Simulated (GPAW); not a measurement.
**Energy-loss spectra of LiCl at finite momentum**

What would EELS show for LiCl at finite q? The cell comes from an older database entry, whose edges can differ from later determinations, mostly by under a per cent.

Calculated with GPAW 26.7.0; DFT, LDA, plane-wave PAW (GPAW data sets), scalar-relativistic, RPA, finite momentum transfer.

The database entry behind the starting cell differs from later determinations by our own check (0.1 to 0.3 % short, probably kX units), so it need not match the best structure at ambient conditions.

## (1) The starting structure

The structure is cubic, space group Fm-3m (No. 225). Conventional cell: a = 5.130 Å, b = 5.130 Å, c = 5.130 Å, α = 90.00°, β = 90.00°, γ = 90.00°. Cl has 6 Li at 2.56 Å nearest. Li has 6 Cl at 2.56 Å nearest. Farther neighbours and most contacts between anions are not listed.

Structure file:

```cif
data_structure
_symmetry_space_group_name_H-M 'P 1'
_symmetry_Int_Tables_number 1
_cell_length_a 3.6271
_cell_length_b 3.6271
_cell_length_c 3.6271
_cell_angle_alpha 60.000
_cell_angle_beta 60.000
_cell_angle_gamma 60.000
_cell_volume 33.74
loop_
_atom_site_label
_atom_site_type_symbol
_atom_site_fract_x
_atom_site_fract_y
_atom_site_fract_z
_atom_site_occupancy
Cl1 Cl 0.50000 0.50000 0.50000 1
Li2 Li 0.00000 0.00000 0.00000 1
```

## (2) Ground state

First the ground state: is it a metal or has it a gap?

This step: DFT, LDA, plane-wave PAW (GPAW data sets), scalar-relativistic, ground state (GPAW 26.7.0).

gs.py reads:

```python
from ase import Atoms
from ase.dft.bandgap import bandgap
from gpaw import GPAW, PW, FermiDirac

atoms = Atoms(['Cl', 'Li'],
              cell=[[0.000000000000, 2.564770000000, 2.564770000000],
                    [2.564770000000, 0.000000000000, 2.564770000000],
                    [2.564770000000, 2.564770000000, 0.000000000000]],
              scaled_positions=[[0.500000000000, 0.500000000000, 0.500000000000],
                                [0.000000000000, 0.000000000000, 0.000000000000]],
              pbc=[True, True, True])
atoms.calc = GPAW(mode=PW(500), xc='LDA', kpts={'size': (8, 8, 8), 'gamma': True},
                  occupations=FermiDirac(0.05), maxiter=150, txt='gs.txt')
print('energy (eV)', atoms.get_potential_energy())
print('Fermi level (eV)', atoms.calc.get_fermi_level())
print('valence electrons', atoms.calc.get_number_of_electrons())
print('gap (eV)', bandgap(atoms.calc, output=None)[0])
print('direct gap (eV)', bandgap(atoms.calc, direct=True, output=None)[0])
atoms.calc.write('gs.gpw')
```

Command:

```sh
$ OMP_NUM_THREADS=1 python gs.py
```

Numbers of over 12 decimals in the logs are rounded to 6 here.

The program printed:

```text
__  _  _
 | _ |_)|_||  |
 |__||  | ||/\| - 26.7.0

Versions:
  Python: 3.12.14
  ASE:    3.29.0
  Numpy:  2.5.5
  Scipy:  1.18.1
  Libxc:  7.0.0

Input parameters:
  mode=PW(ecut=500.0),
  kpts=MonkhorstPack(size=(8, 8, 8), gamma=True),
  maxiter=150,
  occupations=Occupations(name='fermi-dirac', width=0.05, fixmagmom=False),
  xc=XC(name='LDA')

Diagonalizing LCAO Hamiltonian
Converting LCAO to pw mode

[...]
|          1 |         0.540 |     2.000 |
|          2 |         0.540 |     2.000 |
[...]
|          6 |        14.697 |     0.000 |
|          7 |        14.697 |     0.000 |

Gap: 5.988 eV
Transition (v -> c):
  (s=0, k=0, n=3, [0.00, 0.00, 0.00]) -> (s=0, k=0, n=4, [0.00, 0.00, 0.00])
No difference between direct/indirect transitions

--- standard output ---
energy (eV) -8.014147
Fermi level (eV) 3.398298
valence electrons 8.0
gap (eV) 5.988259
direct gap (eV) 5.988259
[key lines of the parts left out:]
Converged in 7 steps
Free energy:      -8.014147
dipole moment: (-2.971092, -2.971092, -2.971092)  # |e|*Ang
```

Elapsed: 3.8 s, on 1 thread of Arm Neoverse V1, shared host; peak memory 0.13 GiB.

Read-outs, printed or worked out from the files:

```
energy                 : -8.014 eV
Fermi energy           : 3.398 eV
gap on the k-mesh      : 5.988 eV
direct gap on the mesh : 5.988 eV
electrons              : 8
```

There is a gap, 5.99 eV on this mesh (points off the mesh can give less).

## (3) Bands for the response

At the fixed density, many empty bands are solved on the mesh of the response, since the spectrum sums over them.

This step: DFT, LDA, plane-wave PAW (GPAW data sets), scalar-relativistic, bands at fixed density (GPAW 26.7.0).

nscf.py reads:

```python
from ase.dft.bandgap import bandgap
from gpaw import GPAW, FermiDirac

calc = GPAW('gs.gpw').fixed_density(kpts={'size': (13, 13, 13), 'gamma': True}, nbands=29, convergence={'bands': 23},
                                    occupations=FermiDirac(0.001), txt='nscf.txt')
print('gap (eV)', bandgap(calc, output=None)[0])
print('direct gap (eV)', bandgap(calc, direct=True, output=None)[0])
print('top band over the Fermi level (eV)', min(calc.get_eigenvalues(kpt=k)[22] for k in range(len(calc.get_ibz_k_points()))) - calc.get_fermi_level())
calc.write('full.gpw', mode='all')
```

Command:

```sh
$ OMP_NUM_THREADS=1 python nscf.py
```

The program printed:

```text
Diagonalizing LCAO Hamiltonian
Converting LCAO to pw mode
convergence criteria:
- Maximum integral of absolute [eigenst]ate change: 4e-08 eV^2 / valence electron
maximum number of iterations: 150

SCF iterations
|iter     |      energy | eigst |  dens |
|iter:   1||             | +3.42 |       |
|iter:   2||             | +1.77 |       |
|iter:   3||             | -0.56 |       |
|iter:   4||             | -2.21 |       |
|iter:   5||             | -4.00 |       |
|iter:   6||             | -5.48 |       |
|iter:   7||             | -6.94 |       |
|iter:   8||             | -7.78c|       |
SCF steps: 8
  __  _  _
 | _ |_)|_||  |
 |__||  | ||/\| - 26.7.0

Versions:
  Python: 3.12.14
  ASE:    3.29.0
  Numpy:  2.5.5
  Scipy:  1.18.1
  Libxc:  7.0.0

Input parameters:
  mode=PW(ecut=500.0),
  convergence={'bands': 23},
  gpts=array([20, 20, 20]),
  kpts=MonkhorstPack(size=(13, 13, 13), gamma=True),
  maxiter=150,
  nbands=29,
  occupations=Occupations(name='fermi-dirac', width=0.001, fixmagmom=False),
  parallel={},
  xc=XC(name='LDA')

--- standard output ---
gap (eV) 5.982322
direct gap (eV) 5.988259
top band over the Fermi level (eV) 30.580878
```

Wall time 27 s (1 thread); peak memory 0.18 GiB.

Read-outs, printed or worked out from the files:

* gap on the k-mesh: 5.982 eV

## (4) Loss at finite momentum

The inverse dielectric function at finite momentum is what electrons and inelastic X-rays measure.

This step: DFT, LDA, plane-wave PAW (GPAW data sets), scalar-relativistic, RPA, finite momentum transfer (GPAW 26.7.0).

eels.py reads:

```python
import numpy as np
from gpaw.response.df import DielectricFunction

df = DielectricFunction('full.gpw', frequencies={'type': 'nonlinear', 'domega0': 0.03, 'omega2': 8},
                        ecut=50,
                        eta=0.1,
                        nbands=23,
                        txt='df.txt')
for i, q_c in enumerate([[0.0000000000, 0.0769230769, 0.0000000000], [0.0000000000, 0.2307692308, 0.0000000000], [0.0000000000, 0.4615384615, 0.0000000000]]):
    df.get_eels_spectrum(xc='RPA', q_c=np.array(q_c), filename=f'eels_{i}.csv')
```

Command:

```sh
$ OMP_NUM_THREADS=1 python eels.py
```

The program printed:

```text
Using integrator: PointIntegrator
NonLinearFrequencyDescriptor(from 0.000 to 51.418 eV, 469 points)
Nonperiodic BCs:  [False False False]
Using integrator: PointIntegrator
NonLinearFrequencyDescriptor(from 0.000 to 51.418 eV, 469 points)
Nonperiodic BCs:  [False False False]

Calculating chi0 body with:
    Ground state adapter containing:
    Number of spins: 1
    Number of kpoints: 2197
    Number of irreducible kpoints: 84
    Number of completely occupied states: 4
    Number of partially occupied states: 4

    Linear response parametrization:
    q_c: [0.0, 0.0769230769, 0.0]
    Number of frequency points: 469
    Planewave cutoff: 50.0
    Number of bands: 23
    Number of planewaves: 27
    Broadening (eta): 0.1

Integrating chi0 body.

Symmetries of q_c:
    Direct symmetries (Uq -> q): 6
    Indirect symmetries (TUq -> q): 0
In total 6 allowed symmetries.

455 groups of equivalent kpoints. 79.289941% reduction.

Integral kind: spectral function
```

The job ended after 21 s (1 thread; peak memory 0.19 GiB).

Numbers from this step:

- centre of weight of the strongest loss peak in the window: 22.39 eV

The loss function −Im 1/ε(q,E) has structure finer than the step of the table below, so its rows give means over 1 eV, whole bins alone (the curve runs from 0 to 29.9 eV). Peaks (eV: height): q = 0.16 Å⁻¹ 15.4: 1.53, 16.3: 1.60, 22.3: 1.96; q = 0.49 Å⁻¹ 16.0: 1.38, 22.2: 1.76; q = 0.98 Å⁻¹ 14.3: 0.794, 15.9: 0.817, 22.0: 1.12, 26.9: 1.07.

The momentum lies along (0.58, -0.58, 0.58). The loss function −Im 1/ε(q,E) by energy loss; means over each step:

```tsv
energy loss (eV)	q = 0.16 Å⁻¹	q = 0.49 Å⁻¹	q = 0.98 Å⁻¹
1	5.0e-4	4.3e-4	2.9e-4
2	0.00105	9.0e-4	6.0e-4
3	0.00170	0.00144	9.5e-4
4	0.00258	0.00213	0.00137
5	0.00406	0.00315	0.00191
6	0.0128	0.00538	0.00275
7	0.0693	0.0281	0.00552
8	0.150	0.114	0.0231
9	0.209	0.171	0.0615
10	0.235	0.168	0.110
11	0.304	0.263	0.167
12	0.303	0.312	0.219
13	0.340	0.346	0.394
14	0.567	0.644	0.668
15	1.18	1.08	0.697
16	1.42	1.23	0.700
17	1.28	1.04	0.549
18	1.22	0.927	0.413
19	0.981	0.683	0.373
20	0.789	0.778	0.581
21	0.900	0.975	0.935
22	1.74	1.60	1.09
23	1.46	1.32	0.988
24	0.828	0.987	1.00
25	0.675	0.738	0.915
26	0.664	0.799	0.882
27	0.705	0.819	0.987
28	0.577	0.683	0.840
29	0.493	0.599	0.685
```

## (5) Summary of results

| Property | Result |
| --- | --- |
| centre of weight of the strongest loss peak in the window (loss at finite momentum, q = 0.16 per Å) | 22.4 eV |

At q = 0.16 Å⁻¹ the loss function has distinct maxima near 15.4 eV, 16.4 eV, 17.5 eV and 22.3 eV. Heights and fine structure depend on the k-mesh and the broadening typed. The window ends at 30 eV, and stronger loss can lie above it. Excitons are missing, and the LDA gap sets the onset of loss too low as a rule.

[Machine, clock and banner lines and Python warnings are left out of the logs.]

[Logs are printed without paths, hosts, clocks, repeated set-up lines and the standing remarks that a program may print on its own settings, such as how far it seeks lower states.]

[Hosts, paths, dates, database ids (printed as entryN), source tags and the programs' standing remarks are cut or masked in the printed files.]
